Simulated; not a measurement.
**Ac (Fm-3m, 1 atom in the cell): phonon inputs changed**

Which inputs matter for the phonons of Ac (Fm-3m, 1 atom in the cell), and which break the run?

Calculated with an electronic-structure code; DFT PBEsol, scalar-relativistic, plane waves, PAW.

Report form: the programs' logs are mostly left out.

## Step 1: The starting structure

The structure is cubic, space group Fm-3m (No. 225). The conventional cell has a = 5.311 Å, b = 5.311 Å, c = 5.311 Å, α = 90.00°, β = 90.00°, γ = 90.00°. Nearest to Ac lie 12 Ac at 3.76 Å.

## Step 2: Response at finite wavevector

Stability and thermal properties need the whole zone. Linear response on a 4×4×4 q mesh gives force constants as far as a supercell of that size would.

The input, input.yaml:

```yaml
crystal:
  lattice:
    - [0.0, 2.6555, 2.6555]
    - [2.6555, 0.0, 2.6555]
    - [2.6555, 2.6555, 0.0]
  atoms:
    - { symbol: Ac, position: [0.0, 0.0, 0.0] }
kpoints:
  mp_grid: { grid: [16, 16, 16] }
hamiltonian:
  xc: pbesol
scf:
  occupations: { method: methfessel_paxton, width: 0.2 }
output:
  eigenvalues: true
phonons:
  method: dfpt
  qmesh: [4, 4, 4]
  temperatures: { t_max: 400, t_step: 50 }
  qpath:
    path:
      - [[0.0, 0.0, 0.0], [0.5, 0.0, 0.5], [0.625, 0.25, 0.625]]
      - [[0.375, 0.375, 0.75], [0.0, 0.0, 0.0], [0.5, 0.5, 0.5], [0.5, 0.25, 0.75], [0.5, 0.0, 0.5]]
    npoints: 10
```

Run with:

```
$ dft run input.yaml --threads 4 --pin off --max-ram 16384MiB --backend cpu --events-out ev --progress --plain --runs-dir out
```

Elapsed: 6 min, on 4 threads of Arm Neoverse V2, shared host; peak memory 8.1 GiB; 23 min of CPU time.

This step gave:

* volume per atom: 37.45 Å³
* gap on the k-mesh: 0 eV
* sum-rule residual before enforcement: 1.15e-4 eV/Å²
* lowest frequency on the path: 0 cm⁻¹
* highest frequency on the path or at a solved wavevector: 97.8 cm⁻¹
* mean frequency: 55.3 cm⁻¹
* Debye temperature (second moment): 106 K
* logarithmic mean frequency: 53.1 cm⁻¹
* lowest mode on the q mesh (acoustic modes at Γ apart): 23.21 cm⁻¹
* zero-point energy per atom: 10.29 meV
* heat capacity at 300 K: 24.78 J/(mol atoms K)
* vibrational entropy at 300 K: 59.13 J/(mol atoms K)

Frequencies (cm⁻¹) solved at each irreducible wavevector; negative means imaginary. Frequencies by wavevector, by row:

```
q in reciprocal lattice units  star  mode 1  mode 2  mode 3
                        0 0 0     1       0       0       0
                     0 0 0.25     8    32.1    32.1    65.5
                     0 0 -0.5     4    23.2    23.2    82.6
                  0 0.25 0.25     6    50.5    50.5      56
                  0 0.25 -0.5    24    45.6    58.5    71.2
                 0 0.25 -0.25    12    42.1    62.4    68.2
                  0 -0.5 -0.5     3    61.7    61.7    97.8
              0.25 -0.5 -0.25     6    60.9    61.9    61.9
```

Symmetry leaves 8 wavevectors to solve. The lowest mode among them, the acoustic zeros apart, lies at q = (0, 0, -0.5) and is real, 23.2 cm⁻¹.

## Step 3: Test: a typed displacement of 0.002 Å

The change under test: a typed displacement of 0.002 Å. A short step drowns in force noise and a long one picks up anharmonic terms. Against the base run the input also has finite displacements, to which this key belongs, in place of linear response, in a 2×2×2 supercell.

Changes to input.yaml since step 2:

```diff
@@ -16,4 +16,4 @@
 phonons:
-  method: dfpt
-  qmesh: [4, 4, 4]
+  method: fd
+  supercell: [2, 2, 2]
   temperatures: { t_max: 400, t_step: 50 }
@@ -24 +24,2 @@
     npoints: 10
+  amplitude: 0.002
```

It took 71 s on 4 threads; peak memory 3.5 GiB; 4.7 min of CPU time.

This step gave:

| Property | Result |
| --- | --- |
| atoms in the supercell | 8 |
| sum-rule residual before enforcement | 1.79e-5 eV/Å² |
| mean frequency | 55 cm⁻¹ |
| Debye temperature (second moment) | 109 K |
| logarithmic mean frequency | 50.1 cm⁻¹ |
| zero-point energy per atom | 10.23 meV |
| vibrational entropy at 300 K | 60.57 J/(mol atoms K) |

With no gap, or one that is small against the smearing, the frequencies hang on the k mesh and the smearing, most of all near Kohn anomalies.

## Step 4: Test: Methfessel-Paxton smearing 0.05 eV

The change under test: Methfessel-Paxton smearing 0.05 eV. Smearing changes how the states near the Fermi level or the gap screen a displacement. Against the base run the input also has a 2×2×2 q mesh.

input.yaml, the sections that differ from step 3:

```yaml
scf:
  occupations: { method: methfessel_paxton, width: 0.05 }
phonons:
  method: dfpt
  qmesh: [2, 2, 2]
  temperatures: { t_max: 400, t_step: 50 }
  qpath:
    path:
      - [[0.0, 0.0, 0.0], [0.5, 0.0, 0.5], [0.625, 0.25, 0.625]]
      - [[0.375, 0.375, 0.75], [0.0, 0.0, 0.0], [0.5, 0.5, 0.5], [0.5, 0.25, 0.75], [0.5, 0.0, 0.5]]
    npoints: 10
# crystal, kpoints, hamiltonian, output: as in step 3
```

The job ended after 52 s (4 threads; peak memory 2.6 GiB; 3.4 min of CPU time).

Numbers from this step:

| Item | Value |
| --- | --- |
| sum-rule residual before enforcement | 2.03e-4 eV/Å² |
| highest frequency on the path or at a solved wavevector | 95.84 cm⁻¹ |
| mean frequency | 57.3 cm⁻¹ |
| Debye temperature (second moment) | 112 K |
| logarithmic mean frequency | 53.4 cm⁻¹ |
| lowest mode on the q mesh (acoustic modes at Γ apart) | 32.08 cm⁻¹ |
| zero-point energy per atom | 10.66 meV |
| heat capacity at 300 K | 24.77 J/(mol atoms K) |
| vibrational entropy at 300 K | 58.98 J/(mol atoms K) |

Frequencies (cm⁻¹) solved at each irreducible wavevector; negative means imaginary. Frequencies by wavevector, by row:

```
q in reciprocal lattice units  star  mode 1  mode 2  mode 3
                        0 0 0     1       0       0       0
                     0 0 -0.5     4    32.1    32.1    84.4
                  0 -0.5 -0.5     3    62.5    62.5    95.8
```

With Methfessel-Paxton smearing 0.05 eV the modes at the wavevectors that both meshes hold move by up to 8.9 cm⁻¹.

## Step 5: Results

- highest frequency, base (4×4×4): 97.8 cm⁻¹
- highest frequency, a typed displacement of 0.002 Å (2×2×2): 97.8 cm⁻¹
- highest frequency, Methfessel-Paxton smearing 0.05 eV (2×2×2): 95.8 cm⁻¹

In words: With Methfessel-Paxton smearing 0.05 eV the modes at the wavevectors that both meshes hold move by up to 8.9 cm⁻¹. The volume was held at that of the database entry and not relaxed, so the modes belong to a cell under 3.81 GPa at this level. With no gap, or one that is small against the smearing, the frequencies hang on the k mesh and the smearing, most of all near Kohn anomalies. Spin-orbit coupling is left out, which can matter for the heavy elements here. These are harmonic frequencies at zero temperature: anharmonic shifts, linewidths and thermal expansion are left out.

[Logs are printed without paths, hosts, clocks, repeated set-up lines and the standing remarks that a program may print on its own settings, such as how far it seeks lower states.]

[Hosts, paths, dates, database ids (printed as entryN), source tags and the programs' standing remarks are cut or masked in the printed files.]
